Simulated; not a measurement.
## Charge state +3 of In_i (6-fold void) in In2O3 (R-3c)

Wanted: the geometry of In_i (6-fold void) at charge +3 in In2O3 (R-3c), and the states that it brings. We take a cell of 80 host atoms with 1 In put in.

Program: an electronic-structure code. Level of theory: plane-wave PAW DFT, r2SCAN; relaxation and single points of a defect supercell at fixed charge in a uniform background. Results are calculated unless marked as measured.

### Step 1. The structure

The cell holds 81 atoms: 33 In and 48 O. Its edges and angles: a = 11.607 Å, b = 11.607 Å, c = 11.607 Å, α = 56.7°, β = 56.7°, γ = 56.7°. It derives from In2O3 (space group R-3c). Nearest the centre at fractional (0.267, 0.221, 0.262): In81 at 0.00 Å, O8 at 2.10 Å, O7 at 2.10 Å, In1 at 2.10 Å, In3 at 2.10 Å, O6 at 2.31 Å, O10 at 2.31 Å, O9 at 2.50 Å. The cell carries charge +3.

Known beforehand: the electronic dielectric constant, (5.22, 5.22, 4.98), and the static one, (12.14, 12.14, 15.15), computed on the host (DFPT, PBEsol, on the r2SCAN cell), and a cell off the functional's own equilibrium shifts the ionic part.

The cell's shortest repeat is 11.0 Å.

### Step 2. Geometry, r2SCAN

Each atom starts 0.05 Å or so off its site in a random direction. Forces are taken at one point at (¼, ¼, ¼). The cell holds 3 electrons fewer than the neutral one, with a uniform background that keeps it neutral on the whole.

File qp3.relax/input.yaml:

```yaml
crystal:
  lattice:
    - [5.50869548, 3.18044685, 9.70899349]
    - [-5.50869548, 3.18044685, 9.70899349]
    - [0.0, -6.36089361, 9.70899352]
  atoms:
    - { symbol: In, position: [0.32146711, 0.32146711, 0.32146711] }
    - { symbol: In, position: [0.42853289, 0.42853289, 0.42853289] }
    - { symbol: In, position: [0.17853289, 0.17853289, 0.17853289] }
    - { symbol: In, position: [0.07146711, 0.07146711, 0.07146711] }
    - { symbol: O, position: [0.02329444, 0.375, 0.22670556] }
    - { symbol: O, position: [0.375, 0.22670556, 0.02329444] }
    - { symbol: O, position: [0.22670556, 0.02329444, 0.375] }
    - { symbol: O, position: [0.47670556, 0.125, 0.27329444] }
    - { symbol: O, position: [0.27329444, 0.47670556, 0.125] }
    - { symbol: O, position: [0.125, 0.27329444, 0.47670556] }
    - { symbol: In, position: [0.32146711, 0.32146711, 0.82146711] }
    - { symbol: In, position: [0.42853289, 0.42853289, 0.92853289] }
    - { symbol: In, position: [0.17853289, 0.17853289, 0.67853289] }
    - { symbol: In, position: [0.07146711, 0.07146711, 0.57146711] }
    - { symbol: O, position: [0.02329444, 0.375, 0.72670556] }
    - { symbol: O, position: [0.375, 0.22670556, 0.52329444] }
    - { symbol: O, position: [0.22670556, 0.02329444, 0.875] }
    - { symbol: O, position: [0.47670556, 0.125, 0.77329444] }
    - { symbol: O, position: [0.27329444, 0.47670556, 0.625] }
    - { symbol: O, position: [0.125, 0.27329444, 0.97670556] }
    - { symbol: In, position: [0.32146711, 0.82146711, 0.32146711] }
    - { symbol: In, position: [0.42853289, 0.92853289, 0.42853289] }
    - { symbol: In, position: [0.17853289, 0.67853289, 0.17853289] }
    - { symbol: In, position: [0.07146711, 0.57146711, 0.07146711] }
    - { symbol: O, position: [0.02329444, 0.875, 0.22670556] }
    - { symbol: O, position: [0.375, 0.72670556, 0.02329444] }
    - { symbol: O, position: [0.22670556, 0.52329444, 0.375] }
    - { symbol: O, position: [0.47670556, 0.625, 0.27329444] }
    - { symbol: O, position: [0.27329444, 0.97670556, 0.125] }
    - { symbol: O, position: [0.125, 0.77329444, 0.47670556] }
    - { symbol: In, position: [0.32146711, 0.82146711, 0.82146711] }
    - { symbol: In, position: [0.42853289, 0.92853289, 0.92853289] }
    - { symbol: In, position: [0.17853289, 0.67853289, 0.67853289] }
    - { symbol: In, position: [0.07146711, 0.57146711, 0.57146711] }
    - { symbol: O, position: [0.02329444, 0.875, 0.72670556] }
    - { symbol: O, position: [0.375, 0.72670556, 0.52329444] }
    - { symbol: O, position: [0.22670556, 0.52329444, 0.875] }
    - { symbol: O, position: [0.47670556, 0.625, 0.77329444] }
    - { symbol: O, position: [0.27329444, 0.97670556, 0.625] }
    - { symbol: O, position: [0.125, 0.77329444, 0.97670556] }
    - { symbol: In, position: [0.82146711, 0.32146711, 0.32146711] }
    - { symbol: In, position: [0.92853289, 0.42853289, 0.42853289] }
    - { symbol: In, position: [0.67853289, 0.17853289, 0.17853289] }
    - { symbol: In, position: [0.57146711, 0.07146711, 0.07146711] }
    - { symbol: O, position: [0.52329444, 0.375, 0.22670556] }
    - { symbol: O, position: [0.875, 0.22670556, 0.02329444] }
    - { symbol: O, position: [0.72670556, 0.02329444, 0.375] }
    - { symbol: O, position: [0.97670556, 0.125, 0.27329444] }
    - { symbol: O, position: [0.77329444, 0.47670556, 0.125] }
    - { symbol: O, position: [0.625, 0.27329444, 0.47670556] }
    - { symbol: In, position: [0.82146711, 0.32146711, 0.82146711] }
    - { symbol: In, position: [0.92853289, 0.42853289, 0.92853289] }
    - { symbol: In, position: [0.67853289, 0.17853289, 0.67853289] }
    - { symbol: In, position: [0.57146711, 0.07146711, 0.57146711] }
    - { symbol: O, position: [0.52329444, 0.375, 0.72670556] }
    - { symbol: O, position: [0.875, 0.22670556, 0.52329444] }
    - { symbol: O, position: [0.72670556, 0.02329444, 0.875] }
    - { symbol: O, position: [0.97670556, 0.125, 0.77329444] }
    - { symbol: O, position: [0.77329444, 0.47670556, 0.625] }
    - { symbol: O, position: [0.625, 0.27329444, 0.97670556] }
    - { symbol: In, position: [0.82146711, 0.82146711, 0.32146711] }
    - { symbol: In, position: [0.92853289, 0.92853289, 0.42853289] }
    - { symbol: In, position: [0.67853289, 0.67853289, 0.17853289] }
    - { symbol: In, position: [0.57146711, 0.57146711, 0.07146711] }
    - { symbol: O, position: [0.52329444, 0.875, 0.22670556] }
    - { symbol: O, position: [0.875, 0.72670556, 0.02329444] }
    - { symbol: O, position: [0.72670556, 0.52329444, 0.375] }
    - { symbol: O, position: [0.97670556, 0.625, 0.27329444] }
    - { symbol: O, position: [0.77329444, 0.97670556, 0.125] }
    - { symbol: O, position: [0.625, 0.77329444, 0.47670556] }
    - { symbol: In, position: [0.82146711, 0.82146711, 0.82146711] }
    - { symbol: In, position: [0.92853289, 0.92853289, 0.92853289] }
    - { symbol: In, position: [0.67853289, 0.67853289, 0.67853289] }
    - { symbol: In, position: [0.57146711, 0.57146711, 0.57146711] }
    - { symbol: O, position: [0.52329444, 0.875, 0.72670556] }
    - { symbol: O, position: [0.875, 0.72670556, 0.52329444] }
    - { symbol: O, position: [0.72670556, 0.52329444, 0.875] }
    - { symbol: O, position: [0.97670556, 0.625, 0.77329444] }
    - { symbol: O, position: [0.77329444, 0.97670556, 0.625] }
    - { symbol: O, position: [0.625, 0.77329444, 0.97670556] }
    - { symbol: In, position: [0.266581, 0.22134, 0.262079] }
  host:
    repeats: [2, 2, 2]
    atoms:
      - { symbol: In, position: [0.64293421, 0.64293421, 0.64293421] }
      - { symbol: In, position: [0.85706579, 0.85706579, 0.85706579] }
      # ... 8 more atoms of the perfect host
total_charge: 3
basis:
  ecutwfc: 500
  xc_grid: 2
hamiltonian:
  xc: r2scan
  pseudopotentials: { kind: paw, paw: { folder: soft_1 } }
kpoints:
  mp_grid: { grid: [1, 1, 1], shift: [0.25, 0.25, 0.25] }
scf:
  occupations: { method: fixed }
  max_iter: 80
output:
  forces: true
  charged_corrections:
    epsilon: [5.22, 5.22, 4.98]
    static_epsilon: [12.14, 12.14, 15.15]
    defect_position: [0.266581, 0.22134, 0.262079]
relax:
  f_tol: 0.02
  max_steps: 80
  random_displacement: { amplitude: 0.05, seed: 6785 }
checkpoint:
  write: "../qp3.relax.run"
  compress: false
  write_wavefunctions: true
  write_every: 100000
```

Started as:

```sh
> dft run input.yaml --threads 8 --pin off --max-ram 15073MiB --backend cpu --events-out ev --progress --plain --runs-dir out
```

Numbers of over 12 decimals in the logs are rounded to 6 here.

The program printed:

```text
[... repeated set-up lines and file paths are left out, and long positions are rounded to six places ...]
Engine: dft, aarch64-unknown-linux-gnu
Pseudopotentials: kind: paw
Pseudopotential: In, paw, valence charge 13, recommended cutoff 500 eV (meta_gga), soft_1/In.paw
Pseudopotential: O, paw, valence charge 6, recommended cutoff 500 eV (meta_gga), soft_1/O.paw
Functional definition: r2SCAN
  parameter k0 = 0.174
  parameter k1 = 0.065
  parameter a1 = 4.9479
  exchange = r2scan_x(k0 = k0, k1 = k1, a1 = a1)
  correlation = r2scan_c
Crystal: 81 atoms, lattice volume = 1020.616 Å³
Basis set: ecut = 500 eV, 25859 PW (Γ), exchange–correlation on 180×180×180 points (8 copies of the dense FFT grid, shifted against one another)
Bands: 438, of which v1, the nominal top of the filled ones, is band 357 counted from 1 (356 counted from 0)
Symmetry: 1 space group operations
k-points: 1
Non-local potential: In, projectors of the file, l = 0: 2, l = 1: 2, l = 2: 2, l = 3: 1
Non-local potential: O, projectors of the file, l = 0: 2, l = 1: 2, l = 2: 1
PAW form: soft (Blöchl's): semilocal exchange-correlation on the pseudo side does not see the compensation charge
PAW frozen core: In, regenerated for the run's functional (the file was generated under x = pbe(κ = 0.804, μ = 0.219515), c = pbe(β = 0.066725))
PAW frozen core: O, regenerated for the run's functional (the file was generated under x = pbe(κ = 0.804, μ = 0.219515), c = pbe(β = 0.066725))
PAW one-centre angular grid: In, 590 points (default); XC on 160 Gauss nodes
PAW one-centre angular grid: O, 302 points (default); XC on 160 Gauss nodes
Initial density: superposition of atomic densities (chi_scale 0.1, normalization cell, long waves kept (reshape's long-wave potential 0.41 eV rms))
Initial wavefunctions: pseudopotential atomic-orbital guess
Functional: x = r2scan, c = r2scan; τ floored in thin density (d = 2e-4 eV/Å³)
SCF iter   1: F=—  HF=-212535.326228 eV  |F-HF|=—  |Δ(HF+E_count)|=         —  Δρ=8.03e-2  dr2=4.96e1  dr2_τ=3.79e0  ethr=3.10e-3  ⟨swp⟩=5.0  Hψ=1647  notcnv=0  defer=79
preconditioner: auto → Resta (q_TF=auto, 2.571 Å⁻¹)  ε∞=4.0  [insulator: Δε(μ)=0.736 eV  Ē_g=17.905 eV  n_scr=294 (ndim 8)  ℏωp=31.1 eV  f_vac=0.000  ε∞_Penn≈4.0]
SCF iter   2: F=—  HF=-212526.546291 eV  |F-HF|=—  |Δ(HF+E_count)|=    8.78e0  Δρ=4.04e-2  dr2=1.17e1  dr2_τ=5.48e-1  ethr=3.10e-3  ⟨swp⟩=2.0  Hψ=805  notcnv=0  defer=78
SCF iter   3: F=—  HF=-212525.464759 eV  |F-HF|=—  |Δ(HF+E_count)|=    1.08e0  Δρ=1.07e-2  dr2=1.31e0  dr2_τ=1.31e-1  ethr=1.64e-3  ⟨swp⟩=2.0  Hψ=721  notcnv=0  defer=79
SCF iter   4: F=—  HF=-212525.312679 eV  |F-HF|=—  |Δ(HF+E_count)|=   1.52e-1  Δρ=4.41e-3  dr2=1.51e-1  dr2_τ=1.95e-2  ethr=1.83e-4  ⟨swp⟩=2.0  Hψ=833  notcnv=0  defer=79
SCF iter   5: F=—  HF=-212525.324483 eV  |F-HF|=—  |Δ(HF+E_count)|=   1.18e-2  Δρ=1.48e-3  dr2=1.91e-2  dr2_τ=1.67e-3  ethr=2.12e-5  ⟨swp⟩=3.0  Hψ=722  notcnv=0  defer=79
SCF iter   6: F=—  HF=-212525.327631 eV  |F-HF|=—  |Δ(HF+E_count)|=   3.15e-3  Δρ=1.01e-3  dr2=9.15e-3  dr2_τ=9.63e-4  ethr=2.67e-6  ⟨swp⟩=2.0  Hψ=721  notcnv=0  defer=79
SCF iter   7: F=—  HF=-212525.327719 eV  |F-HF|=—  |Δ(HF+E_count)|=   8.80e-5  Δρ=1.78e-4  dr2=2.72e-4  dr2_τ=3.12e-5  ethr=1.28e-6  ⟨swp⟩=2.0  Hψ=721  notcnv=0  defer=79
SCF iter   8: F=—  HF=-212525.327785 eV  |F-HF|=—  |Δ(HF+E_count)|=   6.57e-5  Δρ=1.05e-4  dr2=1.02e-4  dr2_τ=1.10e-5  ethr=3.82e-8  ⟨swp⟩=2.0  Hψ=788  notcnv=0  defer=79
SCF iter   9: F=-212525.327781 eV  HF=-212525.327782 eV  |F-HF|=1.52e-6  |Δ(HF+E_count)|=   2.68e-6  Δρ=2.57e-5  dr2=6.44e-6  dr2_τ=5.60e-7  ethr=1.40e-9  ⟨swp⟩=3.0  Hψ=1645  notcnv=0
SCF 1 converged in 9 iterations: F = -212525.327781 eV  dr2 = 6.44e-6
  greatest PAW one-centre occupation: 0.990 electrons in one spin orbital (limit 2), on the In atom at site 0 (counted from 0), in its partial waves of l = 2
relax step   1: F+E_penalty+E_count = -212525.32778055 eV  Δ(F+E_penalty+E_count) = +0.000e0 eV  max|allowed force component| = 1.716e1 eV/Å  Δτ_max = 0.0000 Å  (9 SCF iters, dr2 threshold 1.00e-5 eV, accepted)
[... the SCF cycles and remarks between the steps are left out from here to the last step ...]
relax step   2: F+E_penalty+E_count = -212531.58033686 eV  Δ(F+E_penalty+E_count) = -6.253e0 eV  max|allowed force component| = 7.322e0 eV/Å  Δτ_max = 0.1942 Å  (7 SCF iters, dr2 threshold 1.00e-4 eV, accepted)
relax step   3: F+E_penalty+E_count = -212535.06793390 eV  Δ(F+E_penalty+E_count) = -3.488e0 eV  max|allowed force component| = 1.475e0 eV/Å  Δτ_max = 0.1948 Å  (7 SCF iters, dr2 threshold 1.00e-4 eV, accepted)
relax step   4: F+E_penalty+E_count = -212536.07120113 eV  Δ(F+E_penalty+E_count) = -1.003e0 eV  max|allowed force component| = 1.612e-1 eV/Å  Δτ_max = 0.2000 Å  (7 SCF iters, dr2 threshold 1.00e-4 eV, accepted)
relax step   5: F+E_penalty+E_count = -212536.08932328 eV  Δ(F+E_penalty+E_count) = -1.812e-2 eV  max|allowed force component| = 1.234e-2 eV/Å  Δτ_max = 0.0293 Å  (8 SCF iters, dr2 threshold 1.62e-6 eV, accepted)
iter 1 solved again at ethr=5.87e-12 eV; its pass at ethr=3.10e-3 eV (dr2=4.19e-8 eV) is discarded
SCF iter   1: F=—  HF=-212536.089323 eV  |F-HF|=—  |Δ(HF+E_count)|=         —  Δρ=2.08e-6  dr2=4.22e-8  dr2_τ=2.06e-9  ethr=5.87e-12  ⟨swp⟩=2.0  Hψ=1449  notcnv=0  defer=76
SCF iter   2: F=-212536.089323 eV  HF=-212536.089323 eV  |F-HF|=1.92e-9  |Δ(HF+E_count)|=   3.41e-9  Δρ=1.14e-6  dr2=1.42e-8  dr2_τ=5.45e-10  ethr=5.87e-12  ⟨swp⟩=3.0  Hψ=1108  notcnv=0
SCF 6 converged in 2 iterations: F = -212536.089323 eV  dr2 = 1.42e-8
relax step   6: F+E_penalty+E_count = -212536.08932328 eV  Δ(F+E_penalty+E_count) = -6.810e-9 eV  max|allowed force component| = 1.239e-2 eV/Å  Δτ_max = 0.0000 Å  (2 SCF iters, accepted)
NSCF: frozen V_eff on 1 k-points
the band table was solved once a step of the walk had ended and its energy, with any forces and stress, was formed, with the checks that follow a solve (1705 applications of the Hamiltonian). They found nothing against the state; [...]
iter 1 solved again at ethr=2.00e-12 eV; its pass at ethr=3.10e-3 eV (dr2=1.43e-8 eV) is discarded
SCF iter   1: F=—  HF=-212536.089323 eV  |F-HF|=—  |Δ(HF+E_count)|=         —  Δρ=1.14e-6  dr2=1.42e-8  dr2_τ=5.45e-10  ethr=2.00e-12  ⟨swp⟩=2.0  Hψ=1559  notcnv=0
SCF iter   2: F=-212536.089323 eV  HF=-212536.089323 eV  |F-HF|=1.43e-9  |Δ(HF+E_count)|=   1.95e-9  Δρ=6.99e-7  dr2=5.85e-9  dr2_τ=1.56e-10  ethr=1.99e-12  ⟨swp⟩=2.0  Hψ=799  notcnv=0
SCF 7 converged in 2 iterations: F = -212536.089323 eV  dr2 = 5.85e-9
NSCF: frozen V_eff on 1 k-points
the band table was solved once a step of the walk had ended and its energy, with any forces and stress, was formed, with the checks that follow a solve (1205 applications of the Hamiltonian). They found nothing against the state; [...]
SCF converged after 2 iterations
Free energy (F): -212536.089323 eV
Harris-Foulkes:  -212536.089323 eV  (|F-HF|=1.43e-9)
Internal energy: -212536.089323 eV  (E = F + TS)
E sigma→0 (E₀):  -212536.089323 eV
Fermi energy:    8.828769 eV
--- Per-component energies (eV) ---
  E_band       = -36.747026
  E_kinetic    = 15401.957217
  E_local      = -45519.439804  (includes V_loc(G=0)·N_el)
  E_nonlocal   = 13383.097195
  E_hartree    = 17982.241867
  E_xc         = -7669.788686
  E_vxc        = -7906.007049  (∫ρ·V_xc dr)
  E_paw        = -147855.118428  (= ΣΔE_a)
  E_vpaw       = -11870.085628  (= ΣTr[D̂ρ^β])
  E_aug_tail   = 0.009122  (compensation charges beyond the density's cutoff)
  E_vtau       = 509.238342  (kinetic-family band-sum trace: ∫τ·v_τ [+ j·A + Jᵃ·Aᵃ] dr)
  E_ewald      = -58289.377768
  E_core_change = 30.329962  (= ΣΔE_core)
  E_smearing   = -0.000000  (= −TS)
  E_closure    = -0.000000  (closes the sum)
  E_deformation_potential = 54.268204  (in the stress; not in F)
  Σ components = -212536.089323   (vs F -212536.089323, Δ=0.00e0)
--- Forces (eV/Å), atoms counted from 1 ---
  atom   1  In    -0.00176153    -0.00127317    -0.01062582
  atom   2  In     0.00003485    -0.00077308    -0.00168348
  atom   3  In    -0.00024187     0.00054579     0.01241143
  [... 1 atom left out ...]
  atom   5  O      0.00216727     0.00349855     0.00033411
  atom   6  O      0.00108581    -0.00039063     0.00126845
  atom   7  O     -0.00296849    -0.00049257    -0.00035737
  atom   8  O      0.00066592    -0.00225353     0.00011783
  atom   9  O      0.00279799     0.00048409     0.00151898
  atom  10  O     -0.00257935     0.00076363     0.00095761
  [... 11 atoms left out ...]
  atom  22  In    -0.00332704    -0.00167936    -0.00366660
  [... 58 atoms left out ...]
  atom  81  In    -0.00127593     0.00149022    -0.00210993
  max |Σ_I F_I| component: 6.97e-4 eV/Å
--- Charged-cell corrections in eV (Makov–Payne, q = +3.000 e, ε = [12.140, 12.140, 15.150]) ---
  F (periodic)     = -212536.089323  (uncorrected; the corrections below are reported, never added to it)
  E_corr1          = +1.421996  (monopole, q²α_M/2ε̄L, of the cell on which ε is isotropic)
  F Makov-Payne    = -212534.667327  (F + E_corr1; no measured alignment; for a localised charge, not one spread in a band: unchecked)
  no potential alignment in this run, which stands beside a crystal: run the host's input off dft write-host-input, and read the two finished runs by dft place-levels (neither reads a slab, a wire or a sheet, whose cell leaves a vacuum)
--- Band table (eV) ---
  k-point 0: bands = ["-9.8304", "-9.5277", "-9.4064", "-9.3665", [... 430 left out ...] "19.9369", "20.1062", "20.2092", "20.2093"]
--- Relaxed structure (6 steps of the walk, 6 accepted, 0 SCFs on fresh bases) ---
  F+E_penalty+E_count = -212536.08932328 eV   max|allowed force component| = 1.239e-2 eV/Å
  atoms:
    - { symbol: In, position: [0.342251, 0.340419, 0.340969] }
    - { symbol: In, position: [0.440772, 0.438996, 0.439572] }
    - { symbol: In, position: [0.160182, 0.158373, 0.158937] }
    [... 1 atom left out ...]
    - { symbol: O, position: [0.043085, 0.362479, 0.217005] }
    - { symbol: O, position: [0.364240, 0.216366, 0.041944] }
    - { symbol: O, position: [0.218189, 0.041307, 0.363094] }
    - { symbol: O, position: [0.459243, 0.136328, 0.283000] }
    - { symbol: O, position: [0.284157, 0.457464, 0.136890] }
    - { symbol: O, position: [0.138104, 0.282396, 0.458056] }
    [... 11 atoms left out ...]
    - { symbol: In, position: [0.436001, 0.922148, 0.431820] }
    [... 58 atoms left out ...]
    - { symbol: In, position: [0.251178, 0.249369, 0.250018] }
```

Wall time 2.1 min (8 threads of Arm Neoverse V2, shared host); peak memory 3.8 GiB.

Relaxation path:

```tsv
step	energy less that of the first step (eV)	largest force component (eV/Å)
1	0.0000	17.1557
2	-6.2526	7.3221
3	-9.7402	1.4754
4	-10.7434	0.1612
5	-10.7615	0.0123
6	-10.7615	0.0124
```

The atoms that moved most (Å, from the sites as typed, ahead of the random displacement, the mean shift of all atoms taken out):

```tsv
atom	dx	dy	dz	length
In1	0.003	-0.001	0.570	0.570
In3	0.003	-0.001	-0.570	0.570
In2	0.003	-0.001	0.322	0.322
In4	0.003	-0.001	-0.322	0.322
In81	-0.246	0.113	0.000	0.271
O45	0.125	-0.001	0.228	0.260
O29	0.065	-0.106	-0.228	0.260
O20	0.063	0.105	-0.228	0.259
```

The largest force component ends at 0.0124 eV/Å, within the tolerance of 0.02 eV/Å. The energy fell by 10.76 eV, counted from the randomly displaced start.

Neighbours of In81 at the end:

```tsv
atom	distance (Å)
O10	2.164
O7	2.164
O8	2.164
O9	2.164
O6	2.164
O5	2.164
In1	2.651
In3	2.651
```

(Part 1 of 2 ends here.)

[Logs are printed without paths, hosts, clocks, repeated set-up lines and the standing remarks that a program may print on its own settings, such as how far it seeks lower states.]

[Hosts, paths, dates, database ids (printed as entryN), source tags and the programs' standing remarks are cut or masked in the printed files.]

[A defect's name tells the site on which it was built; relaxed atoms can leave that site.]

[For some hosts the program warned that the k-mesh of the response run may be too coarse for force constants and the static dielectric constant; such warnings are not shown here.]
